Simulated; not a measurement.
# Te_N (+1) in a 72-atom cell of AlN (P6_3mc), part 2 of 2

Aim: the structure, spin and electronic states of Te_N in AlN (P6_3mc) with charge +1. The model is a cell of 72 host atoms with 1 N taken out and 1 Te put in.

Plane-wave PAW DFT, r2SCAN; relaxation and single points of a defect supercell at fixed charge in a uniform background.

So far: Starting point; Relaxing the atoms, r2SCAN.

## Step 2: Relaxing the atoms, r2SCAN (continued)

Level of this step: plane-wave PAW DFT, r2SCAN; relaxation of all atoms of a defect supercell at fixed charge in a uniform background; PAW set soft_1.

Step by step:

```tsv
step	energy less that of the first step (eV)	largest force component (eV/Å)
1	0.0000	25.2881
2	-12.9386	11.4670
3	-19.4817	3.8308
4	-21.0067	1.6500
5	-21.2265	0.3551
6	-21.0727	1.6613
7	-21.2436	0.0767
8	-21.2443	0.0245
9	-21.2444	0.0036
```

Relaxation step 6 was tried and not accepted.

The atoms that moved most (Å, from the sites as typed, ahead of the random displacement, the mean shift of all atoms taken out):

```tsv
atom	dx	dy	dz	length
Al33	0.001	-0.001	-0.732	0.732
Al26	-0.002	-0.378	0.194	0.425
Al58	0.326	0.190	0.194	0.424
Al34	-0.325	0.188	0.194	0.423
Te35	0.000	0.000	-0.170	0.170
N60	0.069	0.037	-0.138	0.159
N28	0.002	-0.079	-0.138	0.159
N36	-0.063	0.037	-0.137	0.155
```

The largest force component ends at 0.0036 eV/Å, within the tolerance of 0.02 eV/Å. The energy fell by 21.24 eV, counted from the randomly displaced start.

Neighbours of Te35 at the end:

```tsv
atom	distance (Å)
Al34	2.369
Al58	2.371
Al26	2.371
Al33	2.462
N36	3.085
N28	3.090
N60	3.090
N27	3.162
N59	3.162
N3	3.164
N67	3.164
N11	3.167
N43	3.167
```

## Step 3: Levels and charges at this geometry

Defect states can disperse in a cell of this size, so the energy is taken again at a 2×2×2 shifted mesh, on the relaxed structure. This run also reports how far each state near the gap is spread.

The sampling is now a 2×2×2 shifted mesh.

qp1.point/input.yaml

```yaml
crystal:
  checkpoint: "../qp1.relax.run"
  host: checkpoint
total_charge: 1
basis:
  ecutwfc: 500
  xc_grid: 2
hamiltonian:
  xc: r2scan
  pseudopotentials: { kind: paw, paw: { folder: soft_1 } }
kpoints:
  mp_grid: { grid: [2, 2, 2], shift: [0.5, 0.5, 0.5] }
scf:
  occupations: { method: fermi_dirac, width: 0.01 }
  max_iter: 60
output:
  forces: true
  eigenvalues: true
  charged_corrections:
    epsilon: [4.49, 4.49, 4.72]
    static_epsilon: [8.15, 8.15, 9.65]
    defect_position: [0.555556, 0.444444, 0.440398]
  eigenstates: { localisation: true }
  populations: true
  band_densities: [{ bands: [v1, v1] }, { bands: [c1, c1] }]
  write_density: true
  write_potential: true
  volumetric_format: npy
checkpoint:
  read: "../qp1.relax.run"
  write: "../qp1.point.run"
  compress: false
  write_wavefunctions: false
  write_every: 100000
```

Run with:

```
$ dft run input.yaml --threads 4 --pin off --max-ram 7536MiB --backend cpu --events-out ev --progress --plain --runs-dir out
```

Numbers of over 12 decimals in the logs are rounded to 6 here.

Log:

```text
[...]
crystal.checkpoint: the structure is that of <dir>, a `relax` run, at its step 9: its result, under r2scan at a charge of 1 e; 72 atoms read, 0 with a starting moment; crystal.structure_sha256 for this input is
[...]
Crystal: 72 atoms, lattice volume = 748.907 Å³
Basis set: ecut = 500 eV, 18913 PW (Γ), exchange–correlation on 144×144×150 points (8 copies of the dense FFT grid, shifted against one another)
Bands: 221, of which v1, the nominal top of the filled ones, is band 149 counted from 1 (148 counted from 0)
Symmetry: 1 space group operations
[...]
k-points: 4 of 8 (time reversal used)
[...]
SCF iter   6: F=-40037.311050 eV  HF=-40037.311050 eV  |F-HF|=1.80e-8  |Δ(HF+E_count)|=   3.45e-7  Δρ=3.15e-6  dr2=5.43e-8  dr2_τ=5.52e-9  ethr=3.36e-11  ⟨swp⟩=12.0  Hψ=7024  notcnv=0
SCF 1 converged in 6 iterations: F = -40037.311050 eV  dr2 = 5.43e-8
[...]
SCF converged after 6 iterations
Free energy (F): -40037.311050 eV
[...]
Internal energy: -40037.311050 eV  (E = F + TS)
E sigma→0 (E₀):  -40037.311050 eV
Fermi energy:    10.277631 eV
[...]
--- Forces (eV/Å), atoms counted from 1 ---
  atom   1  Al     0.02187838    -0.02929552    -0.02648578
  atom   2  Al    -0.03410702     0.01803380    -0.02041973
  atom   3  N      0.06784373    -0.06744262     0.06181194
  [... 22 atoms left out ...]
  atom  26  Al    -0.02393493     0.02853503    -0.03024691
  atom  27  N      0.03786603    -0.02207707     0.02392710
  [... 5 atoms left out ...]
  atom  33  Al     0.03172485    -0.02025180    -0.00445961
  atom  34  Al    -0.02042129     0.01153483    -0.04509783
  atom  35  Te     0.01090846    -0.00615683    -0.00379587
  [... 1 atom left out ...]
  atom  37  Al     0.03548476    -0.02020299    -0.01848907
  [... 20 atoms left out ...]
  atom  58  Al    -0.03554953     0.00648062    -0.02982743
  atom  59  N      0.03751637    -0.02273758     0.02809251
  [... 7 atoms left out ...]
  atom  67  N      0.09075323    -0.02375084     0.06286742
  [... 5 atoms left out ...]
  max |Σ_I F_I| component: 4.32e-3 eV/Å
[...]
F Makov-Payne    = n/a  (the rows are of the electrons' constant alone; dft place-levels tells what screens the charge)
[...]
--- Band table (eV) ---
[...]
[... further k-points left out ...]
--- Löwdin populations: 72 sites ---
  site symbol       q [e]
     0     Al      1.8470
     1     Al      1.8380
     2      N      6.0662
  [... 22 atoms left out ...]
    25     Al      2.0454
    26      N      6.0663
  [... 5 atoms left out ...]
    32     Al      2.0091
    33     Al      2.0464
    34     Te     15.7966
  [... 1 atom left out ...]
    36     Al      1.8509
  [... 20 atoms left out ...]
    57     Al      2.0454
    58      N      6.0663
  [... 7 atoms left out ...]
    66      N      6.0663
  [... 5 atoms left out ...]
  spilling = 0.008284 (of n_electrons = 298.000000)
--- Band densities, each state counted as filled ---
  window                                       electrons  max residual (eV)  cut levels
  bands: [v1, v1]                               2.000000             2.8e-9           0
  bands: [c1, c1]                               2.000000             8.1e-5           0
```

The job ended after 85 s (4 threads of Arm Neoverse V1, shared host; peak memory 4 GiB; 5.4 min of CPU time).

Reading the cycles: dr2 is the Hartree energy of the density residual (eV), the measure of convergence; HF is the Harris–Foulkes estimate of the energy, which meets the free energy F at convergence.

Under r2SCAN at a 2×2×2 shifted mesh the largest force component on this structure is 0.09 eV/Å.

From eigenstates.tsv, first k-point; energies on the run's zero. The participation number counts the atoms that a state is spread over, of 72; bands count from 0.

```tsv
spin	band	energy (eV)	occupation	participation	largest share on	share
both	143	6.865	2.00	35.0	N44	0.06
both	144	6.945	2.00	38.6	N12	0.05
both	145	7.019	2.00	36.8	N51	0.06
both	146	7.556	2.00	9.2	Te35	0.29
both	147	7.806	2.00	8.0	Te35	0.30
both	148	7.862	2.00	8.8	Te35	0.28
both	149	12.711	0.00	29.4	Al26	0.08
both	150	12.989	0.00	32.0	Al34	0.10
both	151	13.105	0.00	32.8	Al26	0.08
both	152	13.264	0.00	59.5	Al34	0.04
both	153	13.376	0.00	65.1	Te35	0.03
```

Under r2SCAN at the first k-point of a 2×2×2 shifted mesh, the highest filled state is spread over 9 of 72 atoms, and the lowest empty one, 4.85 eV above it, is spread over 29 of 72 atoms.

Löwdin populations of the atoms near the centre, and their excess over far atoms of the same element, which can also hold differences between inequivalent host sites (the log counts sites from 0):

```tsv
atom	distance from the centre (Å)	electrons	excess
Te35	0.17	15.797	-
Al34	2.31	2.046	0.189
Al58	2.31	2.045	0.188
Al26	2.31	2.045	0.188
Al33	2.63	2.009	0.152
Al37	3.10	1.851	-0.006
N27	3.16	6.066	0.001
N59	3.16	6.066	0.001
```

Smooth density of the highest filled band in the ac plane at fractional y = 0.444, through the centre, with atoms of Al and N and Te within 0.45 Å of it.

Ten steps, logarithmic in the rise over the least value, from '0' (0.00 Å⁻³) to '9' (0.11 Å⁻³), each cell a mean:
```
00012453100000000000135641
00013443100000000000124542
00013431000000000000013542
00012220000000000000001321
00000000000000000000000110
00000000000000000100000000
00000000001110001221000000
00000000012210001232100000
00000000011001221011100000
00000000001245554310000000
00000000013567777642010000
21122112124678888763123122
32235455214677887763146465
32245565214657995653147565
21123133114677987753134233
00000001013689998742011001
00000000001468997520000000
00000000121146775212210000
00000000133312332344200000
00000000013331013443100000
00000000101121002320010000
00000000110000001000110000
00000000000000000000000110
00012331000000000000013331
```
Columns run along a (9.3 Å), rows up along c (10.0 Å). Atoms in or near the plane, at fractional coordinates: Al at (0.22, 0.25), N at (0.22, 0.44), Al at (0.22, 0.75), N at (0.22, 0.94), Al at (0.56, 0.18), Te at (0.56, 0.42), Al at (0.56, 0.75), N at (0.56, 0.95), Al at (0.89, 0.25), N at (0.89, 0.44), Al at (0.89, 0.75), N at (0.89, 0.94).

Smooth density of the lowest empty band in the ac plane at fractional y = 0.444, through the centre, with atoms of Al and N and Te within 0.45 Å of it.

Values in units of 1e-2 Å⁻³, 13 rows by 16 columns, each cell a mean:
```
0.1 0.1 0.3 0.7 0.3 0.1 0.1 0.2 2.0 2.5 0.3 0.1 0.1 0.2 0.6 0.3
0.1 0.1 0.1 0.3 0.1 0.1 0.2 0.2 0.8 1.0 0.2 0.3 0.1 0.1 0.3 0.1
0.3 0.3 0.2 0.0 0.0 0.1 0.4 0.8 0.5 0.5 1.0 0.6 0.2 0.0 0.0 0.2
0.2 0.2 0.2 0.1 0.0 0.0 0.1 0.4 0.3 0.4 0.5 0.2 0.0 0.0 0.1 0.2
0.1 0.1 0.1 0.2 0.1 0.0 0.1 0.1 0.2 0.2 0.2 0.1 0.1 0.1 0.2 0.1
0.1 0.1 0.1 0.1 0.1 0.0 0.0 0.0 0.1 0.1 0.1 0.1 0.1 0.1 0.1 0.0
0.1 0.1 0.5 2.1 1.3 0.2 0.0 0.0 0.1 0.1 0.0 0.1 0.2 1.2 2.7 0.7
0.0 0.0 0.2 0.8 0.7 0.1 0.0 0.0 0.1 0.1 0.0 0.0 0.1 0.7 0.9 0.3
0.0 0.0 0.1 0.1 0.1 0.1 0.0 0.1 0.1 0.1 0.0 0.0 0.1 0.1 0.1 0.1
0.0 0.0 0.1 0.0 0.1 0.1 0.0 0.0 0.1 0.1 0.1 0.0 0.1 0.1 0.0 0.1
0.0 0.0 0.0 0.0 0.0 0.0 0.0 0.0 0.0 0.0 0.0 0.0 0.0 0.0 0.1 0.1
0.1 0.1 0.1 0.1 0.0 0.0 0.1 0.3 0.5 0.5 0.3 0.1 0.0 0.0 0.1 0.1
0.1 0.1 0.1 0.1 0.1 0.1 0.2 0.2 0.2 0.2 0.2 0.2 0.1 0.1 0.1 0.1
```
Columns run along a (9.3 Å), rows up along c (10.0 Å). Atoms in or near the plane, at fractional coordinates: Al at (0.22, 0.25), N at (0.22, 0.44), Al at (0.22, 0.75), N at (0.22, 0.94), Al at (0.56, 0.18), Te at (0.56, 0.42), Al at (0.56, 0.75), N at (0.56, 0.95), Al at (0.89, 0.25), N at (0.89, 0.44), Al at (0.89, 0.75), N at (0.89, 0.94).

Valence density in the ac plane at fractional y = 0.444, through the centre, with atoms of Al and N and Te within 0.45 Å of it. It is the smooth field of the valence electrons, not physical close to the nuclei.

Ten steps, logarithmic in the rise over the least value, from '_' (0 e/Å³) to '@' (16 e/Å³), each cell a mean:
```
::....--++****++--....::--++****==::....::==******==
::....--++****++--......--++****==::....::==******==
..__..::==++++==::..__..::==++==--..____..--++++++--
______..::----::..______..::::::....______..::----..
..____......................____....................
..::....________..::::....______....::::....______..
::::::::..____..::::::::..______..::::::::..______..
::::::::..____..::::::::....____..::::::::....__....
..::......______..........________..........______..
......______________________________________________
______............____......::........____..........
......::--====--::....::::--==----::......::======::
::....--++****++--....::==**%%##++--::..::==******==
::....--++****++--....::++%%@@@@**--::..::==******==
..__..::==++++--::__..::==##%%%%++--..__..--==++==--
______..::----::..____..::==++==--::..____..::--::..
______..........______....::--::::..______..........
........________..........................________..
::::::::..____..::::::::..______....::::::..______..
::::::::..____..::::::::..______..::::::::....__....
..::....______....::::::..______..::::::....______..
......____________........................__________
______............____....::::::....______..........
..__..::--====--::..__..::==++==--::..__..::--==--::
```
Columns run along a (9.3 Å), rows up along c (10.0 Å). Atoms in or near the plane, at fractional coordinates: Al at (0.22, 0.25), N at (0.22, 0.44), Al at (0.22, 0.75), N at (0.22, 0.94), Al at (0.56, 0.18), Te at (0.56, 0.42), Al at (0.56, 0.75), N at (0.56, 0.95), Al at (0.89, 0.25), N at (0.89, 0.44), Al at (0.89, 0.75), N at (0.89, 0.94).

From the caveats of place-levels on the r2SCAN run of this state at a 2×2×2 shifted mesh, each cut to its opening words:

- charge +1: it parts from the run at its places by a charge that spreads by about 2.2 Å along one vector (1.4 Å or more is wide), by its potential at epsilon [4.49, 4.49, [...]
- charge +1: the far atoms show a dipole or second moment of the defect's charge, for which the correction takes or leaves out 0.069 eV: further moments aren't read, and [...]
- charge +1: its displacements don't fall off away from the defect: farther atoms stand 0.037 Å off the host's places

## Step 4: What came out

```json
{"charge": "+1", "total moment": "none, the run has no spin polarisation", "energy gained in the first finished relaxation of this state as set up": "21.24 eV, from the randomly displaced start", "largest displacement from the ideal sites": "0.73 Å", "neighbours of Te35": "Al 2.37, Al 2.37, Al 2.37, Al 2.46, N 3.09, N 3.09, N 3.09 Å", "move of Te35 off its site": "0.17 Å", "highest filled state at the first k-point": "spread over 9 of 72 atoms", "lowest empty state at the first k-point": "4.85 eV above it, spread over 29 of 72 atoms"}
```

In words: At charge +1 the cell relaxes by 21.24 eV from its start (a figure that depends in part on that start) in its first finished relaxation; after the last one (r2SCAN) atoms stand up to 0.73 Å from the ideal sites; at the first k-point the highest filled state is spread over 9 of 72 atoms and the lowest empty one lies 4.85 eV above it. place-levels (r2SCAN) holds charge +1 at 0 μB, and puts (+1/0) at 4.20 eV above the valence top, with a gap of 4.88 eV. The energy fell by 21.244 eV from the randomly displaced start; against the sites as typed, Al33 ends farthest off, by 0.73 Å, once the mean shift is taken out. Against a neutral run at the same places, place-levels reads the difference in charge as wide (2.24 Å where it is widest against the cell, wide from 1.40 Å); the carrier so read can be that of either run. Limits: r2SCAN makes the gap too small and tends to spread out bound carriers; spin–orbit coupling, which can matter with heavy atoms, is left out.

[Logs are printed without paths, hosts, clocks, repeated set-up lines and the standing remarks that a program may print on its own settings, such as how far it seeks lower states.]

[Hosts, paths, dates, database ids (printed as entryN), source tags and the programs' standing remarks are cut or masked in the printed files.]

[A defect's name tells the site on which it was built; relaxed atoms can leave that site.]

[For some hosts the program warned that the k-mesh of the response run may be too coarse for force constants and the static dielectric constant; such warnings are not shown here.]
